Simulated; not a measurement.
# KBr (Fm-3m): heat capacity C_V against temperature, fitted and tested on a withheld row

System: KBr (Fm-3m), 1 K and 1 Br in the cell. Cell as run: a = 4.505, b = 4.505, c = 4.505 Å, angles 60.0, 60.0, 60.0°, 2 atoms. From the study “KBr (Fm-3m): from the cell to its phonons”.

Method: DFT LDA, scalar-relativistic, plane waves, norm-conserving pseudopotentials. Settings shared by all rows: cutoff 979.61 eV, 8×8×8 k-mesh, 4×4×4 q-mesh, fixed occupations, PAW set nc. Without the field, the optical modes at Γ form one degenerate level at 130 cm⁻¹. With the macroscopic field of the longitudinal modes the top of the zone-centre spectrum lies at 172 cm⁻¹, against 130 cm⁻¹ without it. These are harmonic frequencies at zero temperature: anharmonic shifts, linewidths and thermal expansion are left out.

Harmonic thermodynamic functions per atom, from the density of states. Interpolated from a 4×4×4 q mesh.

Results; the value marked ? is withheld:

```csv
temperature (K),heat capacity C_V (J/mol-atom/K)
0,0.00
50,13.53
100,20.82
200,23.79
300,24.42
400,?
500,24.75
600,24.81
700,24.84
800,24.87
900,24.88
1000,24.89
```

**Question.** Fit the rows given and predict the heat capacity C_V at temperature = 400 K.

**Law.** At high temperature the harmonic heat capacity approaches 3R as C_V = 3R (1 − Θ²/20T² + b/T⁴), a parabola in 1/T², with Θ the second-moment Debye temperature. Only rows above 0.85 × 3R are used. In symbols, C_V = c0 + c1 w + c2 w², w = 10⁴/T², with heat capacity C_V in J/mol-atom/K.

**Fit.** Least squares on 8 rows gives c0 = 24.9392, c1 = -4.732 and c2 = 0.54062.

```csv
temperature (K),w,computed,fit,computed − fit
200,0.25,23.79,23.790,0.000
300,0.11111,24.42,24.420,0.000
500,0.04,24.75,24.751,-0.001
600,0.027778,24.81,24.808,0.002
700,0.020408,24.84,24.843,-0.003
800,0.015625,24.87,24.865,0.005
900,0.012346,24.88,24.881,-0.001
1000,0.01,24.89,24.892,-0.002
```

The intercept, 24.94, stands against 3R = 24.94 J/(mol K). From the linear term, Θ = √(−20 × 10⁴ c1 / c0) = 195 K.

**Prediction.** At temperature = 400 K, w = 0.0625, so the law predicts 24.646 J/mol-atom/K. The computed value is 24.64 J/mol-atom/K, within one unit of its last digit of the prediction. The row lies between fitted rows, so this is an interpolation. The miss is of the size of the rounding of the printed values.

Cost of the run (DFPT phonons, LDA, KBr, 2 atoms, k-mesh 8×8×8, cutoff 979.6 eV, q-mesh 4×4×4): 2.1 min of wall time on 4 threads of Arm Neoverse V2, shared host.

[Logs are printed without paths, hosts, clocks, repeated set-up lines and the standing remarks that a program may print on its own settings, such as how far it seeks lower states.]

[Hosts, paths, dates, database ids (printed as entryN), source tags and the programs' standing remarks are cut or masked in the printed files.]
